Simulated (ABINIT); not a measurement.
# Beyond one shot: AlP (P6_3mc)

Wanted: G0W0 and self-consistent gaps of AlP (P6_3mc), with the cost of the cycles.

Main program and level: ABINIT 10.8.3; LDA and many-body steps on it, plane waves.

## (1) The starting structure

It takes space group P6_3mc (No. 186, hexagonal). Conventional cell: a = 3.863 Å, b = 3.863 Å, c = 6.341 Å, α = 90.00°, β = 90.00°, γ = 120.00°. Nearest to Al lie 4 P at 2.37 to 2.38 Å. Nearest to P lie 4 Al at 2.37 to 2.38 Å. Farther neighbours are not listed.

The cell and positions are those that the Materials Project relaxed with its own functionals (PBE, PBE+U or r2SCAN), kept fixed. This is not the form that AlP usually takes at ambient conditions.

## (2) Empty states on the mesh, 3×3×2 mesh, 63 bands

This step: ABINIT 10.8.3; DFT, LDA, plane waves, norm-conserving pseudopotentials.

The sums over transitions need many empty states on a uniform mesh; this step solves for them.

File run.abi:

```
acell 3*1.0 Angstrom
rprim 
  3.863482788917 0.000000000021 0.000000000000
  -1.931741394477 3.345874242275 0.000000000000
  0.000000000000 0.000000000000 6.341443150000
ntypat 2
znucl 13 15
natom 4
typat 1 1 2 2
xred 
  0.333333333333 0.666666666667 0.000069000000
  0.666666666667 0.333333333333 0.500069000000
  0.333333333333 0.666666666667 0.374931000000
  0.666666666667 0.333333333333 0.874931000000
pp_dirpath "pseudos"
pseudos "Al.upf, P.upf"
ecut 18
ngkpt 3 3 2
nshiftk 1
shiftk 0 0 0
kptopt 1
chksymbreak 0
irdden 1
istwfk *1
nband 63
prtvol 0
optdriver 6
gwr_task "HDIAGO"
paral_kgb 0
occopt 1
indata_prefix "in"
outdata_prefix "out"
tmpdata_prefix "tmp"
```

Launch:

```sh
$ OMP_NUM_THREADS=1 mpirun -n 4 abinit run.abi > log
```

The log of the run:

```text
.Version 10.8.3 of ABINIT. v10.8.2 released Aug 2026.

 Symmetries : space group P6_3 m c (#186); Bravais hP (primitive hexag.)
[... echo of the input left out ...]
== DATASET  1 ==================================================================
-   mpi_nproc: 4, omp_nthreads: 1 (-1 if OMP is not activated)

--- !DatasetInfo
iteration_state: {dtset: 1, }
dimensions: {natom: 4, nkpt: 6, mband: 63, nsppol: 1, nspinor: 1, nspden: 1, mpw: 2040, }
cutoff_energies: {ecut:  18.0, pawecutdg:  -1.0, }
[...]
Indirect band gap semiconductor
 Fundamental gap:     2.102 (eV)
   VBM:     4.125 (eV) at k: [ 0.0000E+00,  0.0000E+00,  0.0000E+00]
   CBM:     6.227 (eV) at k: [ 3.3333E-01,  3.3333E-01,  0.0000E+00]
 Direct gap:         2.257 (eV) at k: [ 0.0000E+00,  0.0000E+00,  0.0000E+00]

== END DATASET(S) ==============================================================
================================================================================

 -outvars: echo values of variables after computation  --------
           etotal      0.0000000000E+00
            nband          63
             nkpt           6
          spgroup         186
 [... the other variables as echoed above ...]

 Calculation completed.
```

Elapsed: 18 s, on 4 MPI ranks of Intel Xeon Platinum 8259CL at 2.50GHz (Skylake/Cascade Lake), shared host; peak memory 1.2 GiB.

This step gave:

```yaml
gap: 2.102 eV
k_of_the_valence_top: 0, 0, 0
k_of_the_conduction_bottom: 0.3333, 0.3333, 0
least_direct_gap: 2.257 eV
k_points_computed: 6
lowest_point_of_the_top_converged_band_above_the_valence_top: 30.69 eV
```

On this mesh the gap is 2.102 eV.

The density comes from a self-consistent run that is not shown.

## (3) Screening, 3×3×2 mesh, 55 bands, screening to 87.1 eV

The RPA dielectric matrix is built and inverted for each q.

This step: RPA screening on LDA, plane waves, norm-conserving pseudopotentials.

run.abi, as its differences from that of step 2:

```diff
@@ -22,10 +22,11 @@
 chksymbreak 0
-irdden 1
 istwfk *1
-nband 63
-prtvol 0
-optdriver 6
-gwr_task "HDIAGO"
-paral_kgb 0
 occopt 1
+irdwfk 1
+optdriver 3
+nband 55
+ecuteps 3.2
+inclvkb 2
+awtr 1
+symchi 1
 indata_prefix "in"
```

The log of the run:

```text
.Version 10.8.3 of ABINIT. v10.8.2 released Aug 2026.

 Symmetries : space group P6_3 m c (#186); Bravais hP (primitive hexag.)
[... echo of the input left out ...]
== DATASET  1 ==================================================================
-   mpi_nproc: 4, omp_nthreads: 1 (-1 if OMP is not activated)

--- !DatasetInfo
iteration_state: {dtset: 1, }
dimensions: {natom: 4, nkpt: 6, mband: 55, nsppol: 1, nspinor: 1, nspden: 1, mpw: 2040, }
cutoff_energies: {ecut:  18.0, pawecutdg:  -1.0, }
electrons: {nelect:   1.60000000E+01, charge:   0.00000000E+00, occopt:   1.00000000E+00, tsmear:   1.00000000E-02, }

 SCREENING: Calculation of the susceptibility and dielectric matrices

 Based on a program developped by R.W. Godby, V. Olevano, G. Onida, and L. Reining.
 Incorporated in ABINIT by V. Olevano, G.-M. Rignanese, and M. Torrent.
.Using double precision arithmetic ; gwpc =  8

[... cell and pseudopotentials left out ...]
--------------------------------------------------------------------------------

 ==== K-mesh for the wavefunctions ====
 Number of points in the irreducible wedge :     6
[... list of points left out ...]
 Together with 12 symmetry operations and time-reversal symmetry
 yields    18 points in the full Brillouin Zone.

 ==== Q-mesh for the screening function ====
 Number of points in the irreducible wedge :     6
[... list of points left out ...]
 Together with 12 symmetry operations and time-reversal symmetry
 yields    18 points in the full Brillouin Zone.

 setmesh: FFT mesh size selected  =    18x   18x   32
          total number of points  =        10368

 vcoul_init : cutoff-mode = AUXILIARY_FUNCTION
 q-points for optical limit:   1
     1)      0.000010    0.000020    0.000030

- screening: taking advantage of time-reversal symmetry
- Maximum band index for partially occupied states nbvw = 8
- Remaining bands to be divided among processors   nbcw = 47
- Number of bands treated by each node ~11

 Number of electrons calculated from density =   16.0000; Expected =   16.0000
 average of density, n =  0.028923
 r_s =    2.0209
 omega_plasma =   16.4051 [eV]

 calculating chi0 at frequencies [eV] :
  1    0.000000E+00    0.000000E+00
  2    0.000000E+00    1.640510E+01

--------------------------------------------------------------------------------
  q-point number  1        q = ( 0.000000, 0.000000, 0.000000) [r.l.u.]
--------------------------------------------------------------------------------
[... chi0 elements left out ...]
 For q-point:  0.000010 0.000020 0.000030
  dielectric constant =  11.8632
  dielectric constant without local fields =  13.5824

  Average fulfillment of the sum rule on Im[epsilon] for q-point    1 :     67.18  [%]
[... wings left out ...]
  q-point number  2        q = ( 0.333333, 0.000000, 0.000000) [r.l.u.]
--------------------------------------------------------------------------------
[... chi0 elements left out ...]
  Average fulfillment of the sum rule on Im[epsilon] for q-point    2 :     74.31  [%]

 [... 4 further q-points ...]
```

The job ended after 5.3 s (4 MPI ranks; peak memory 0.37 GiB).

This step gave:

* ε∞ with local fields, on this mesh, along the program's q direction: 11.86
* the same without local fields: 13.58
* plasma frequency: 16.41 eV
* plane waves in the screening matrix: 135

Local fields lower ε∞ by 13 %. On a Γ-centred mesh this coarse the value itself is usually too large, while a short band sum pulls it down.

## (4) G0W0

The self-energy is evaluated for the states that the input lists, and the levels follow from it, in one-shot runs by the linearised quasiparticle equation.

This step: G0W0 on LDA, plane waves, norm-conserving pseudopotentials.

run.abi, as its differences from that of step 3:

```diff
@@ -25,8 +25,17 @@
 irdwfk 1
-optdriver 3
+optdriver 4
 nband 55
+gwcalctyp 0
+ecutsigx 18
+symsigma 1
+nkptgw 2
+kptgw 
+  0.0000000000 0.0000000000 0.0000000000
+  0.3333333333 0.3333333333 0.0000000000
+bdgw 
+  7 10
+  6 11
 ecuteps 3.2
-inclvkb 2
-awtr 1
-symchi 1
+irdscr 1
+ppmodel 1
 indata_prefix "in"
```

The log of the run:

```text
.Version 10.8.3 of ABINIT. v10.8.2 released Aug 2026.

 Symmetries : space group P6_3 m c (#186); Bravais hP (primitive hexag.)
[... echo of the input left out ...]
== DATASET  1 ==================================================================
-   mpi_nproc: 4, omp_nthreads: 1 (-1 if OMP is not activated)

--- !DatasetInfo
iteration_state: {dtset: 1, }
dimensions: {natom: 4, nkpt: 6, mband: 55, nsppol: 1, nspinor: 1, nspden: 1, mpw: 2040, }
cutoff_energies: {ecut:  18.0, pawecutdg:  -1.0, }
electrons: {nelect:   1.60000000E+01, charge:   0.00000000E+00, occopt:   1.00000000E+00, tsmear:   1.00000000E-02, }

 SIGMA: Calculation of the GW corrections

 Based on a program developped by R.W. Godby, V. Olevano, G. Onida, and L. Reining.
 Incorporated in ABINIT by V. Olevano, G.-M. Rignanese, and M. Torrent.
.Using double precision arithmetic ; gwpc =  8

[... cell and pseudopotentials left out ...]
--------------------------------------------------------------------------------

 ==== K-mesh for the wavefunctions ====
 Number of points in the irreducible wedge :     6
[... list of points left out ...]
 Together with 12 symmetry operations and time-reversal symmetry
 yields    18 points in the full Brillouin Zone.

 ==== Q-mesh for screening function ====
 Number of points in the irreducible wedge :     6
[... list of points left out ...]
 Together with 12 symmetry operations and time-reversal symmetry
 yields    18 points in the full Brillouin Zone.

 vcoul_init : cutoff-mode = AUXILIARY_FUNCTION
 q-points for optical limit:   1
     1)      0.000010    0.000020    0.000030
 setmesh: FFT mesh size selected  =    27x   27x   48
          total number of points  =        34992

 Number of electrons calculated from density =   16.0000; Expected =   16.0000
 average of density, n =  0.028923
 r_s =    2.0209
 omega_plasma =   16.4051 [eV]

 === KS Band Gaps ===
  >>>> For spin  1
   Minimum direct gap =   2.2566 [eV], located at k-point      :   0.0000  0.0000  0.0000
   Fundamental gap    =   2.1020 [eV], Top of valence bands at :   0.0000  0.0000  0.0000
                                       Bottom of conduction at :   0.3333  0.3333  0.0000
 SIGMA fundamental parameters:
 PLASMON POLE MODEL  1
 number of plane-waves for SigmaX                 1985
 number of plane-waves for SigmaC and W            135
 number of plane-waves for wavefunctions          1985
 number of bands                                    55
 number of independent spin polarizations            1
 number of spinorial components                      1
 number of k-points in IBZ                           6
 number of q-points in IBZ                           6
 number of symmetry operations                      12
 number of k-points in BZ                           18
 number of q-points in BZ                           18
 number of frequencies for dSigma/dE                 9
 frequency step for dSigma/dE [eV]                0.25
 number of omega for Sigma on real axis              0
 max omega for Sigma on real axis  [eV]           0.00
 zcut for avoiding poles [eV]                     0.10

 EPSILON^-1 parameters (SCR file):
 dimension of the eps^-1 matrix on file            135
 dimension of the eps^-1 matrix used               135
 number of plane-waves for wavefunctions          1985
 number of bands                                    55
 number of q-points in IBZ                           6
 number of frequencies                               2
 number of real frequencies                          1
 number of imag frequencies                          1

 matrix elements of self-energy operator (all in [eV])

 Perturbative Calculation

--- !SelfEnergy_ee
iteration_state: {dtset: 1, }
kpoint     : [   0.000,    0.000,    0.000, ]
spin       : 1
KS_gap     :    2.257
QP_gap     :    3.154
Delta_QP_KS:    0.897
data: !SigmaeeData |
     Band     E0 <VxcDFT>   SigX SigC(E0)      Z dSigC/dE  Sig(E)    E-E0       E
        7   4.125 -11.863 -14.118   2.024   0.772  -0.296 -12.041  -0.178   3.947
        8   4.125 -11.863 -14.118   2.024   0.772  -0.296 -12.041  -0.178   3.947
        9   6.382  -9.607  -5.102  -3.593   0.788  -0.269  -8.888   0.719   7.101
       10   7.173 -10.176  -5.506  -3.753   0.785  -0.274  -9.456   0.720   7.893

--- !SelfEnergy_ee
iteration_state: {dtset: 1, }
kpoint     : [   0.333,    0.333,    0.000, ]
spin       : 1
KS_gap     :    4.560
QP_gap     :    5.433
Delta_QP_KS:    0.874
data: !SigmaeeData |
     Band     E0 <VxcDFT>   SigX SigC(E0)      Z dSigC/dE  Sig(E)    E-E0       E
        6   1.501 -10.566 -13.352   2.442   0.761  -0.313 -10.828  -0.263   1.238
        7   1.501 -10.566 -13.352   2.442   0.761  -0.313 -10.828  -0.263   1.238
        8   1.667 -10.640 -13.428   2.388   0.762  -0.313 -10.945  -0.305   1.362
        9   6.227  -8.291  -4.201  -3.380   0.800  -0.250  -7.722   0.568   6.796
       10  10.133 -10.702  -5.455  -4.168   0.767  -0.304  -9.874   0.828  10.961
       11  10.133 -10.702  -5.455  -4.168   0.767  -0.304  -9.874   0.828  10.961

== END DATASET(S) ==============================================================
================================================================================

 -outvars: echo values of variables after computation  --------
           etotal      0.0000000000E+00
            nband          55
             nkpt           6
          spgroup         186
 [... the other variables as echoed above ...]

 Calculation completed.
```

It took 4.2 s on 4 MPI ranks; peak memory 0.37 GiB; 16 s of CPU time.

Numbers from this step:

```yaml
g0w0_gap_on_the_points_computed: 2.849 eV
starting_gap_on_the_mesh: 2.102 eV
k_of_the_valence_top: 0, 0, 0
k_of_the_conduction_bottom: 0.3333, 0.3333, 0
z_at_the_valence_top: 0.772
z_at_the_conduction_bottom: 0.8
least_direct_g0w0_gap_on_the_computed_points: 3.154 eV
```

The gap on the mesh goes from 2.10 eV to 2.85 eV, a correction of +0.75 eV.

## (5) Self-consistent COHSEX, cycle 1

This step: self-consistent COHSEX on LDA, plane waves, norm-conserving pseudopotentials.

run.abi, as its differences from that of step 4:

```diff
@@ -27,15 +27,23 @@
 nband 55
-gwcalctyp 0
+gwcalctyp 27
 ecutsigx 18
-symsigma 1
-nkptgw 2
+symsigma 0
+nkptgw 6
 kptgw 
   0.0000000000 0.0000000000 0.0000000000
+  0.3333333333 0.0000000000 0.0000000000
   0.3333333333 0.3333333333 0.0000000000
+  0.0000000000 0.0000000000 0.5000000000
+  0.3333333333 0.0000000000 0.5000000000
+  0.3333333333 0.3333333333 0.5000000000
 bdgw 
-  7 10
-  6 11
+  1 22
+  1 22
+  1 22
+  1 22
+  1 22
+  1 22
 ecuteps 3.2
 irdscr 1
-ppmodel 1
+rhoqpmix 0.3
 indata_prefix "in"
```

The log of the run:

```text
.Version 10.8.3 of ABINIT. v10.8.2 released Aug 2026.

 Symmetries : space group P6_3 m c (#186); Bravais hP (primitive hexag.)
[... echo of the input left out ...]
== DATASET  1 ==================================================================
-   mpi_nproc: 4, omp_nthreads: 1 (-1 if OMP is not activated)

--- !DatasetInfo
iteration_state: {dtset: 1, }
dimensions: {natom: 4, nkpt: 6, mband: 55, nsppol: 1, nspinor: 1, nspden: 1, mpw: 2040, }
cutoff_energies: {ecut:  18.0, pawecutdg:  -1.0, }
electrons: {nelect:   1.60000000E+01, charge:   0.00000000E+00, occopt:   1.00000000E+00, tsmear:   1.00000000E-02, }

 SIGMA: Calculation of the GW corrections

 Based on a program developped by R.W. Godby, V. Olevano, G. Onida, and L. Reining.
 Incorporated in ABINIT by V. Olevano, G.-M. Rignanese, and M. Torrent.
.Using double precision arithmetic ; gwpc =  8

[... cell and pseudopotentials left out ...]
--------------------------------------------------------------------------------

 ==== K-mesh for the wavefunctions ====
 Number of points in the irreducible wedge :     6
[... list of points left out ...]
 Together with 12 symmetry operations and time-reversal symmetry
 yields    18 points in the full Brillouin Zone.

 ==== Q-mesh for screening function ====
 Number of points in the irreducible wedge :     6
[... list of points left out ...]
 Together with 12 symmetry operations and time-reversal symmetry
 yields    18 points in the full Brillouin Zone.

 vcoul_init : cutoff-mode = AUXILIARY_FUNCTION
 q-points for optical limit:   1
     1)      0.000010    0.000020    0.000030
 setmesh: FFT mesh size selected  =    27x   27x   48
          total number of points  =        34992

 Number of electrons calculated from density =   16.0000; Expected =   16.0000
[...]
data: !SigmaeeData |
     Band     E_DFT   <VxcDFT>   E(N-1)  <Hhartree>   SigX  SigC[E(N-1)]    Z     dSigC/dE  Sig[E(N)]  DeltaE  E(N)_pert E(N)_diago
[...]
--- !SelfEnergy_ee
iteration_state: {dtset: 1, }
kpoint     : [   0.333,    0.333,    0.500, ]
spin       : 1
KS_gap     :    4.227
QP_gap     :    5.639
Delta_QP_KS:    1.413
data: !SigmaeeData |
     Band     E_DFT   <VxcDFT>   E(N-1)  <Hhartree>   SigX  SigC[E(N-1)]    Z     dSigC/dE  Sig[E(N)]  DeltaE  E(N)_pert E(N)_diago
[...]
21    17.394   -10.665    17.394    28.059    -3.808    -7.209     1.000     0.000   -11.017    -0.351    17.043    17.044
       22    17.394   -10.665    17.394    28.059    -3.808    -7.208     1.000     0.000   -11.016    -0.351    17.043    17.045

 New Fermi energy :        1.323273E-01 Ha ,    3.600808E+00 eV
 New Exchange energy :    -4.382492E+00 Ha ,   -1.192537E+02 eV

 === QP Band Gaps ===
  >>>> For spin  1
   Minimum direct gap =   3.6608 [eV], located at k-point      :   0.0000  0.0000  0.0000
   Fundamental gap    =   3.4992 [eV], Top of valence bands at :   0.0000  0.0000  0.0000
                                       Bottom of conduction at :   0.3333  0.3333  0.0000

 writing QP data on file : out_QPS

 Convergence of QP corrections
 >>>>> For spin  1 <<<<<
.  kptgw no:  1; Maximum DeltaE = (  -3.058   0.000) for band index:  1
.  kptgw no:  2; Maximum DeltaE = (  -2.979   0.000) for band index:  1
.  kptgw no:  3; Maximum DeltaE = (  -2.863   0.000) for band index:  1
.  kptgw no:  4; Maximum DeltaE = (  -3.009   0.000) for band index:  1
.  kptgw no:  5; Maximum DeltaE = (  -2.927   0.000) for band index:  2
.  kptgw no:  6; Maximum DeltaE = (  -2.851   0.000) for band index:  1

== END DATASET(S) ==============================================================
================================================================================

 -outvars: echo values of variables after computation  --------
           etotal      0.0000000000E+00
            nband          55
             nkpt           6
          spgroup         186
 [... the other variables as echoed above ...]

 Calculation completed.
```

The job ended after 16 s (4 MPI ranks; peak memory 0.69 GiB; 63 s of CPU time).

This step gave:

| Quantity | Value |
| --- | --- |
| quasiparticle gap on the mesh | 3.499 eV |
| gap of the density functional on the mesh | 2.102 eV |
| k of the valence top | 0, 0, 0 |
| k of the conduction bottom | 0.3333, 0.3333, 0 |
| Z at the valence top | 1 |
| Z at the conduction bottom | 1 |
| least direct quasiparticle gap on the computed points | 3.661 eV |

Against G0W0 in ABINIT (3×3×2 mesh, 55 bands, screening to 87.1 eV, Godby-Needs plasmon pole), the gap moves by +0.650 eV.

(Continued in part 2 of 4.)

[Paths, hosts, dates, memory and timing lines, banners, echoed tables and standing remarks are left out of the program output.]

[Logs are printed without paths, hosts, clocks, repeated set-up lines and the standing remarks that a program may print on its own settings, such as how far it seeks lower states.]

[Runs of the session that timed out or met a known fault of the program may be left out.]

[Hosts, paths, dates, database ids (printed as entryN), source tags and the programs' standing remarks are cut or masked in the printed files.]

[G0W0 gaps are taken among the corrected bands and points alone; a level outside them can change the order at an edge.]

[Where the unnamed code stands beside ABINIT at settings called matched, ABINIT's density can come from a denser mesh and the files from another edition; pairs whose starting gaps differed by over 0.03 eV were left out, so agreement reads better than it is.]
